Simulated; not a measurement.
System: Ba2P (model structure).

The cell holds 3 atoms: 2 Ba and 1 P. Its edges and angles: a = 4.618 Å, b = 4.618 Å, c = 18.400 Å, α = 90.0°, β = 90.0°, γ = 60.0°. All N replaced by P in a single layer of Ba2N. Vacuum lies along c.

```xyz
3
Lattice="4.6181 0.0000 0.0000 2.3091 3.9994 0.0000 0.0000 0.0000 18.4000" Properties=species:S:1:pos:R:3
Ba    2.3091    1.3331   10.9015
Ba    4.6181    2.6663    7.4985
P     0.0000    0.0000    9.2000
```

Method: DFT, PBE, plane-wave PAW, default files, scalar-relativistic, ground state. Settings: cutoff 420 eV, 7×7×1 k-mesh, Fermi-Dirac occupations, smearing width 0.05 eV, k spacing 0.25 Å⁻¹, paw, geometry relaxed.

Q: Predict the electronic bands.

The cell holds 25 valence electrons, an odd number, so without spin polarisation at least one band is left partly filled and the system must be a metal. Of the bands kept, 2 cross the Fermi level on this path.

The electronic bands at the labelled points (eV, zero at the Fermi level; # counts the bands kept):

```tsv
point	#2	#3	#4	#5	#6	#7	#8	#9
Γ	-2.94	-1.81	-1.81	-0.76	-0.07	1.10	1.52	1.52
halfway	-2.51	-2.17	-1.73	-0.11	0.17	0.48	1.49	1.79
M	-2.60	-1.79	-1.70	-0.07	0.74	0.81	1.58	1.85
halfway	-2.42	-1.87	-1.78	0.23	0.76	0.80	1.51	1.80
K	-2.12	-2.12	-1.77	0.71	0.72	0.72	1.40	2.16
halfway	-2.32	-2.26	-1.77	0.13	0.20	0.51	1.19	1.73
Γ	-2.94	-1.81	-1.81	-0.76	-0.07	1.10	1.52	1.52
```

Cost of the run (SCF and bands, PBE, Ba2P, 3 atoms, k-mesh 7×7×1, cutoff 420 eV): 2.1 s of wall time on 4 threads of Intel Xeon Platinum 8559C (Emerald Rapids), shared host.

[Logs are printed without paths, hosts, clocks, repeated set-up lines and the standing remarks that a program may print on its own settings, such as how far it seeks lower states.]

[Hosts, paths, dates, database ids (printed as entryN), source tags and the programs' standing remarks are cut or masked in the printed files.]
